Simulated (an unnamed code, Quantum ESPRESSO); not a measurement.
# AgI (F-43m): Raman and infrared activity, part 2 of 3

Wanted: vibrational spectra of AgI (F-43m) from linear and non-linear response.

Quantum ESPRESSO 8.0 development, patched; DFT LDA, scalar-relativistic, plane waves, PseudoDojo norm-conserving pseudopotentials.

So far. Step 4 (Relaxation): Little changed from the start: no atom moved by 0.005 Å and no cell edge by 0.1 %. Step 5 (Ground state): The cell stands at -0.0070 GPa, close enough for phonons. The relaxed cell has a = 6.348 Å (conventional setting).

The database entry behind the starting cell differs from later determinations by our own check (about 0.3 % short), so it need not match the best structure at ambient conditions.

## (6) Linear response at Γ

At q = 0 one unit cell holds all displacements; symmetry groups them into irreducible representations that are solved one by one. The response to a field gives ε∞ and the Born charges, which polar modes need. Third-order response adds the Raman tensors.

File ph.in:

```
phonons
&inputph
   prefix = 'x'
   outdir = './tmp'
   fildyn = 'g.dyn'
   tr2_ph = 1.0d-18
   epsil = .true.
   lraman = .true.
   elop = .true.
/
0.000000000000 0.000000000000 0.000000000000
```

Started as:

```sh
OMP_NUM_THREADS=1 mpirun -n 4 ph.x -nk 4 -in ph.in > ph.out
```

The program printed:

```text
[banners, grids, parts of the stress and lines that vanish by symmetry left out]
[banner, memory and clock lines left out]
Program PHONON v.8.0dev

     Dynamical matrices for q-points given in input
     (   1q-points):
       N         xq(1)         xq(2)         xq(3)
       1   0.000000000   0.000000000   0.000000000

     ./tmp/x.save/

     IMPORTANT: XC functional enforced from input :
     Exchange-correlation= PW
                           (   1   4   0   0   0   0   0)
     Any further DFT definition will be discarded
     Please, verify this is what you really want

     G-vector sticks info

     Reading collected, re-writing distributed wavefunctions in ./tmp/

     Number and degeneracy of irreps per q-point
       N         xq(1)         xq(2)         xq(3)   N irreps
       1   0.000000000   0.000000000   0.000000000       2
        3   3

     Calculation of q =    0.0000000   0.0000000   0.0000000

     phonons

     bravais-lattice index     =            2
     lattice parameter (alat)  =      11.9961  a.u.
     unit-cell volume          =     431.5736 (a.u.)^3
     number of atoms/cell      =            2
     number of atomic types    =            2
     kinetic-energy cut-off    =      78.0000  Ry
     charge density cut-off    =     312.0000  Ry
     convergence threshold     =      1.0E-18
     beta                      =       0.7000
     number of iterations used =            4
     Exchange-correlation= PW
                           (   1   4   0   0   0   0   0)

     celldm(1)=   11.99605  celldm(2)=    0.00000  celldm(3)=    0.00000
     celldm(4)=    0.00000  celldm(5)=    0.00000  celldm(6)=    0.00000

     crystal axes: (cart. coord. in units of alat)
               a(1) = ( -0.5000  0.0000  0.5000 )
               a(2) = (  0.0000  0.5000  0.5000 )
               a(3) = ( -0.5000  0.5000  0.0000 )

     reciprocal axes: (cart. coord. in units 2 pi/alat)
               b(1) = ( -1.0000 -1.0000  1.0000 )
               b(2) = (  1.0000  1.0000  1.0000 )
               b(3) = ( -1.0000  1.0000 -1.0000 )

     Atoms inside the unit cell:

     Cartesian axes

     site n.  atom      mass           positions (alat units)
        1  Ag    107.8682   tau(    1) = (    0.00000    0.00000    0.00000  )
        2  I     126.9045   tau(    2) = (   -0.25000    0.25000    0.25000  )

     Computing dynamical matrix for
                    q = (   0.0000000   0.0000000   0.0000000 )

     25 Sym.Ops. (with q -> -q+G )

     G cutoff = 1137.2906  (  39957 G-vectors)     FFT grid: ( 48, 48, 48)
     number of k points=    16
                       cart. coord. in units 2pi/alat
        k(    1) = (   0.0000000   0.0000000   0.0000000), wk =   0.0092593
        k(    2) = (  -0.1666667   0.1666667  -0.1666667), wk =   0.0740741
        k(    3) = (  -0.3333333   0.3333333  -0.3333333), wk =   0.0740741
        [... further k-points left out ...]

     PseudoPot. # 1 for Ag read from file:
     ./pseudo/Ag.upf
     Pseudo is Norm-conserving + core correction, Zval = 19.0

     PseudoPot. # 2 for I  read from file:
     ./pseudo/I.upf
     Pseudo is Norm-conserving + core correction, Zval =  7.0

     Mode symmetry, T_d (-43m)  point group:

     Electric field:
     Dielectric constant
     Born effective charges as d Force / d E
     Raman tensor
     Electro-optic tensor

     Atomic displacements:
     There are    2 irreducible representations

     Representation     1      3 modes -  To be done

     Representation     2      3 modes -  To be done

     Alpha used in Ewald sum =   2.8000

     Electric Fields Calculation

     The passes end when |ddv_scf|^2 is under  5.0E-20 (on this mesh; tr2_ph alone asks  1.0E-18)

      iter #   1   av.it.:   9.1
      thresh= 1.000E-02 alpha_mix =  0.700 |ddv_scf|^2 =  7.858E-08

      [... iterations left out ...]
      iter #   9   av.it.:  18.8
      thresh= 3.397E-11 alpha_mix =  0.700 |ddv_scf|^2 =  5.353E-21

     End of electric fields calculation

          Dielectric constant in cartesian axis

          (       6.816160822       0.000000000       0.000000000 )
          (      -0.000000000       6.816160822      -0.000000000 )
          (       0.000000000      -0.000000000       6.816160822 )

          Effective charges (d Force / dE) in cartesian axis without acoustic sum rule applied (asr)

           atom    1  Ag    Mean Z*:        1.24442
      Ex  (        1.24442       -0.00000       -0.00000 )
      Ey  (       -0.00000        1.24442       -0.00000 )
      Ez  (       -0.00000        0.00000        1.24442 )
           atom    2  I     Mean Z*:       -1.30984
      Ex  (       -1.30984        0.00000       -0.00000 )
      Ey  (       -0.00000       -1.30984       -0.00000 )
      Ez  (       -0.00000        0.00000       -1.30984 )

          Effective charges Sum: Mean:       -0.06541
             -0.06541       -0.00000       -0.00000
             -0.00000       -0.06541        0.00000
             -0.00000       -0.00000       -0.06541

          Effective charges (d Force / dE) in cartesian axis with asr applied:
           atom    1  Ag    Mean Z*:        1.27713
      E*x (        1.27713       -0.00000        0.00000 )
      E*y (       -0.00000        1.27713       -0.00000 )
      E*z (        0.00000       -0.00000        1.27713 )
           atom    2  I     Mean Z*:       -1.27713
      E*x (       -1.27713        0.00000       -0.00000 )
      E*y (        0.00000       -1.27713        0.00000 )
      E*z (       -0.00000        0.00000       -1.27713 )

     Calling punch_plot_e
     Writing on file  drho

     Computing Pc [DH,Drho] |psi>

     Derivative coefficient:  0.001000    Threshold: 1.00E-12
     Message from routine dhdrhopsi:
     some bands at k + dk did not converge to eth_ns: the Raman tensors may be inaccurate, compare with a run at another eth_ns or dek
     Non-scf  u_k: avg # of iterations = 20.0
     Non-scf Du_k: avg # of iterations = 42.1

          Dielectric constant from finite-differences

          (       6.817315445       0.000000000       0.000000000 )
          (       0.000000000       6.817315445       0.000000000 )
          (       0.000000000       0.000000000       6.817315445 )

              Electro-optic tensor is defined as
            the derivative of the dielectric tensor
              with respect to one electric field
                 units are Rydberg a.u.

            to obtain the static chi^2 multiply by 1/2

            to convert to pm/Volt multiply per 2.7502

          Electro-optic tensor in cartesian axis:

          (       0.000000000       0.000000000      -0.000000000 )
          (       0.000000000      -0.000000000      14.746589452 )
          (      -0.000000000      14.746589452      -0.000000000 )

          (      -0.000000000      -0.000000000      14.746589452 )
          (      -0.000000000      -0.000000000       0.000000000 )
          (      14.746589452       0.000000000      -0.000000000 )

          (       0.000000000      14.746589452      -0.000000000 )
          (      14.746589452       0.000000000       0.000000000 )
          (      -0.000000000      -0.000000000       0.000000000 )

          Electro-optic tensor: contribution #   1

          (       0.000000000       0.000000000      -0.000000000 )
          (       0.000000000       0.000000000      15.096475577 )
          (      -0.000000000      15.096475577      -0.000000000 )

          (       0.000000000       0.000000000      15.096475577 )
          (       0.000000000       0.000000000      -0.000000000 )
          (      15.096475577      -0.000000000      -0.000000000 )

          (      -0.000000000      15.096475577      -0.000000000 )
          (      15.096475577      -0.000000000       0.000000000 )
          (      -0.000000000       0.000000000      -0.000000000 )

          Electro-optic tensor: contribution #   2

          (       0.000000000       0.000000000      -0.000000000 )
          (       0.000000000       0.000000000      -0.349886124 )
          (      -0.000000000      -0.349886124      -0.000000000 )

          (       0.000000000      -0.000000000      -0.349886124 )
          (       0.000000000      -0.000000000       0.000000000 )
          (      -0.349886124      -0.000000000       0.000000000 )

          (       0.000000000      -0.349886124      -0.000000000 )
          (      -0.349886124      -0.000000000       0.000000000 )
          (       0.000000000       0.000000000      -0.000000000 )

     Computing Second order response

      iter #   1   av.it.:  15.6
      thresh= 1.000E-02 alpha_mix =  0.700 |ddv_scf|^2 =  4.013E-06

      [... iterations left out ...]
      iter #  12   av.it.:  19.5
      thresh= 3.576E-11 alpha_mix =  0.700 |ddv_scf|^2 =  5.453E-21

          Raman tensor (au^-1) in cartesian axis

           atom      1
          (       0.000000000       0.000000000       0.000000000 )
          (      -0.000000000      -0.000000000      -1.097259167 )
          (       0.000000000      -1.097259167       0.000000000 )

          (      -0.000000000       0.000000000      -1.097259167 )
          (      -0.000000000      -0.000000000      -0.000000000 )
          (      -1.097259167      -0.000000000       0.000000000 )

          (      -0.000000000      -1.097259167       0.000000000 )
          (      -1.097259167      -0.000000000      -0.000000000 )
          (       0.000000000       0.000000000       0.000000000 )

           atom      2
          (      -0.000000000      -0.000000000      -0.000000000 )
          (      -0.000000000      -0.000000000       1.090036045 )
          (      -0.000000000       1.090036045      -0.000000000 )

          (      -0.000000000       0.000000000       1.090036045 )
          (      -0.000000000       0.000000000      -0.000000000 )
          (       1.090036045      -0.000000000       0.000000000 )

          (      -0.000000000       1.090036045      -0.000000000 )
          (       1.090036045       0.000000000      -0.000000000 )
          (      -0.000000000      -0.000000000       0.000000000 )

     Raman tensor (A^2)

     atom #    1    pol.  1
      0.170167926592E-14      0.150148170523E-14      0.276939958964E-14
     -0.170167926592E-14     -0.363692235266E-14     -0.105525276212E+02
      0.490484023708E-14     -0.105525276212E+02      0.490484023708E-14
     atom #    1    pol.  2
     -0.383711991336E-14      0.633958942207E-15     -0.105525276212E+02
     -0.363692235266E-14     -0.170167926592E-14     -0.433761381510E-15
[...]
atom #    1    pol.  3
[...]
atom #    2    pol.  1
[...]
atom #    2    pol.  2
[...]
atom #    2    pol.  3
[...]
-0.165441039743E-14     -0.261647089744E-14      0.481030250008E-15

     Representation #   1 modes #   1   2   3

     Self-consistent Calculation

     The passes end when |ddv_scf|^2 is under  5.0E-20 (on this mesh; tr2_ph alone asks  1.0E-18)

      iter #   1   av.it.:   8.5
      thresh= 1.000E-02 alpha_mix =  0.700 |ddv_scf|^2 =  4.668E-08

      [... iterations left out ...]
      iter #   8   av.it.:  18.4
      thresh= 2.586E-10 alpha_mix =  0.700 |ddv_scf|^2 =  4.484E-20

     End of self-consistent calculation

     Convergence has been achieved

     Representation #   2 modes #   4   5   6

     Self-consistent Calculation

     The passes end when |ddv_scf|^2 is under  5.0E-20 (on this mesh; tr2_ph alone asks  1.0E-18)

      iter #   1   av.it.:  12.5
      thresh= 1.000E-02 alpha_mix =  0.700 |ddv_scf|^2 =  4.280E-06

      [... iterations left out ...]
      iter #  10   av.it.:  18.5
      thresh= 4.715E-11 alpha_mix =  0.700 |ddv_scf|^2 =  9.162E-22

     End of self-consistent calculation

     Convergence has been achieved

     Number of q in the star =    1
     List of q in the star:
          1   0.000000000   0.000000000   0.000000000

          Dielectric constant in cartesian axis

          (       6.816160822       0.000000000       0.000000000 )
          (      -0.000000000       6.816160822      -0.000000000 )
          (       0.000000000      -0.000000000       6.816160822 )

          Effective charges (d Force / dE) in cartesian axis without acoustic sum rule applied (asr)

           atom    1  Ag    Mean Z*:        1.24442
      Ex  (        1.24442       -0.00000       -0.00000 )
      Ey  (       -0.00000        1.24442       -0.00000 )
      Ez  (       -0.00000        0.00000        1.24442 )
           atom    2  I     Mean Z*:       -1.30984
      Ex  (       -1.30984        0.00000       -0.00000 )
      Ey  (       -0.00000       -1.30984       -0.00000 )
      Ez  (       -0.00000        0.00000       -1.30984 )

          Effective charges Sum: Mean:       -0.06541
             -0.06541       -0.00000       -0.00000
             -0.00000       -0.06541        0.00000
             -0.00000       -0.00000       -0.06541

          Effective charges (d Force / dE) in cartesian axis with asr applied:
           atom    1  Ag    Mean Z*:        1.27713
      E*x (        1.27713       -0.00000        0.00000 )
      E*y (       -0.00000        1.27713       -0.00000 )
      E*z (        0.00000       -0.00000        1.27713 )
           atom    2  I     Mean Z*:       -1.27713
      E*x (       -1.27713        0.00000       -0.00000 )
      E*y (        0.00000       -1.27713        0.00000 )
      E*z (       -0.00000        0.00000       -1.27713 )

     Diagonalizing the dynamical matrix

     q = (    0.000000000   0.000000000   0.000000000 )

 **************************************************************************
     freq (    1) =       0.039280 [THz] =       1.310253 [cm-1]
     freq (    2) =       0.039280 [THz] =       1.310253 [cm-1]
     freq (    3) =       0.039280 [THz] =       1.310253 [cm-1]
     freq (    4) =       3.568926 [THz] =     119.046550 [cm-1]
     freq (    5) =       3.568926 [THz] =     119.046550 [cm-1]
     freq (    6) =       3.568926 [THz] =     119.046550 [cm-1]
 **************************************************************************

     Mode symmetry, T_d (-43m)  point group:

     freq (   1-   3) =          1.3  [cm-1]   --> T_2  G_15 P_4   I+R
     freq (   4-   6) =        119.0  [cm-1]   --> T_2  G_15 P_4   I+R
```

This step gave:

```yaml
miss_of_the_charge_sum_rule: 0.06542 e
largest_acoustic_frequency_at_the_zone_centre_before_the_sum_rule: 1.31 cm⁻¹
highest_optical_zone_centre_mode_no_lo_to_term: 119.0 cm⁻¹
lowest_optical_zone_centre_mode: 119.0 cm⁻¹
mean_high_frequency_dielectric_constant: 6.816
largest_born_charge_in_size_third_of_the_trace: 1.310 e
```

Born charge (rows field, columns displacement), before the sum rule (e), principal values of the symmetric part by kind of site:

```
atom  atoms with these values    low  middle   high   mean
 Ag1                        1   1.24    1.24   1.24   1.24
  I2                        1  -1.31   -1.31  -1.31  -1.31
```

In full for Ag1:

```
1.24 0.00 0.00
0.00 1.24 0.00
0.00 0.00 1.24
```

High-frequency dielectric tensor:

```
6.82 0.00 0.00
0.00 6.82 0.00
0.00 0.00 6.82
```

The acoustic modes at Γ come out as far as 1.3 cm⁻¹ from zero, where they should vanish, a small numerical error; the Born charges miss their sum rule by 0.065 e, too much: mesh or cutoff is short for the field response.

## (7) Modes with the sum rule

A rigid shift of the crystal must cost nothing, but grids and finite bases break this; the acoustic sum rule is imposed before the matrix is diagonalised again. With Born charges the intensities follow, and the static dielectric tensor.

File dynmat.in:

```
&input
   fildyn = 'g.dyn'
   asr = 'simple'
   fileig = 'dynmat.eig'
   lperm = .true.
/
```

Started as:

```sh
dynmat.x -in dynmat.in > dynmat.out
```

The program printed:

```text
[banner, memory and clock lines left out]
Program DYNMAT v.8.0dev

     Reading Dynamical Matrix from file g.dyn
     ...Force constants read
     ...epsilon and Z* read
     ...Raman cross sections read
     A direction for q was not specified:TO-LO splitting will be absent

     Polarizability (A^3 units)
     multiply by 0.340284 for Clausius-Mossotti correction (not under assume_isolated = 'mt')
        29.599530   -0.000000    0.000000
         0.000000   29.599530   -0.000000
         0.000000   -0.000000   29.599530

     IR activities are in (D/A)^2/amu units
     Raman activities are in A^4/amu units
     multiply Raman by 0.013408 for Clausius-Mossotti correction (not under assume_isolated = 'mt')

# mode   [cm-1]    [THz]      IR          Raman   depol.fact
    1     -0.00   -0.0000    0.0000         0.0004    0.7500
    2     -0.00   -0.0000    0.0000         0.0004    0.7500
    3      0.00    0.0000    0.0000         0.0004    0.7500
    4    119.04    3.5687    0.6454        39.8638    0.7500
    5    119.04    3.5687    0.6454        39.8638    0.7500
    6    119.04    3.5687    0.6454        39.8638    0.7500

Electronic dielectric permittivity tensor (relative, adimensional)
         6.816161   -0.000000    0.000000
         0.000000    6.816161   -0.000000
         0.000000   -0.000000    6.816161

 ... with zone-center polar mode contributions
         8.335095   -0.000000    0.000000
        -0.000000    8.335095    0.000000
         0.000000    0.000000    8.335095
```

Read from the output:

* mean static dielectric constant: 8.335

Unit eigenvectors of the mass-weighted matrix after the sum rule; no LO-TO term. The modes at Γ (shares of kinetic energy by element, %):

```
mode  frequency (cm⁻¹)  symmetry  Ag %  I %
   1               0.0  acoustic    46   54
   2               0.0  acoustic    46   54
   3               0.0  acoustic    46   54
   4             119.0        T2    54   46
   5             119.0        T2    54   46
   6             119.0        T2    54   46
```

Displacements in mode 5 (119.0 cm⁻¹), the largest set to 1:
```
Ag1  0.00  0.00  1.00
I2   0.00  0.00 -0.85
```

Degenerate modes summed, no LO-TO term. Infrared lines, with heights relative to the strongest:

```
position (cm⁻¹)  lines merged  label  IR intensity, relative
            119             3     T2                     100
```

Degenerate modes summed. Raman lines, with heights relative to the strongest:

| position (cm⁻¹) | lines merged | label | Raman activity, relative |
| --- | --- | --- | --- |
| 119 | 3 | T2 | 100 |

Static dielectric tensor (ions relaxed, fixed cell):

```
8.34 0.00 0.00
0.00 8.34 0.00
0.00 0.00 8.34
```

The rule moves no optical mode by more than 0.1 cm⁻¹.

## (8) Sum rules set otherwise (asr no)

Without the rule the raw error of the acoustic modes shows.

File dynmat.in:

```
&input
   fildyn = 'g.dyn'
   asr = 'no'
   fileig = 'dynmat.eig'
   lperm = .true.
/
```

Started as:

```sh
dynmat.x -in dynmat.in > dynmat.out
```

The program printed:

```text
[banner, memory and clock lines left out]
Program DYNMAT v.8.0dev

     Reading Dynamical Matrix from file g.dyn
     ...Force constants read
     ...epsilon and Z* read
     ...Raman cross sections read
     A direction for q was not specified:TO-LO splitting will be absent

     Polarizability (A^3 units)
     multiply by 0.340284 for Clausius-Mossotti correction (not under assume_isolated = 'mt')
        29.599530   -0.000000    0.000000
         0.000000   29.599530   -0.000000
         0.000000   -0.000000   29.599530

     IR activities are in (D/A)^2/amu units
     Raman activities are in A^4/amu units
     multiply Raman by 0.013408 for Clausius-Mossotti correction (not under assume_isolated = 'mt')

# mode   [cm-1]    [THz]      IR          Raman   depol.fact
    1      1.31    0.0393    0.0004         0.0004    0.7500
    2      1.31    0.0393    0.0004         0.0004    0.7500
    3      1.31    0.0393    0.0004         0.0004    0.7500
    4    119.05    3.5689    0.6427        39.8638    0.7500
    5    119.05    3.5689    0.6427        39.8638    0.7500
    6    119.05    3.5689    0.6427        39.8638    0.7500

Electronic dielectric permittivity tensor (relative, adimensional)
         6.816161   -0.000000    0.000000
         0.000000    6.816161   -0.000000
         0.000000   -0.000000    6.816161

 ... with zone-center polar mode contributions
         8.328561    0.000000   -0.000000
         0.000000    8.328561    0.000000
        -0.000000    0.000000    8.328561
```

Read from the output:

```
mean static dielectric constant : 8.329
```

Zone-centre frequencies as printed; negative means imaginary. Modes:

```
mode  frequency (cm⁻¹)
   1              1.31
   2              1.31
   3              1.31
   4               119
   5               119
   6               119
```

Against the first rule no mode moves by more than 1.4 cm⁻¹.

(Continued in part 3 of 3.)

[Host names and launcher messages were left out of these logs when they were recorded.]

[Logs are printed without paths, hosts, clocks, repeated set-up lines and the standing remarks that a program may print on its own settings, such as how far it seeks lower states.]

[Hosts, paths, dates, database ids (printed as entryN), source tags and the programs' standing remarks are cut or masked in the printed files.]
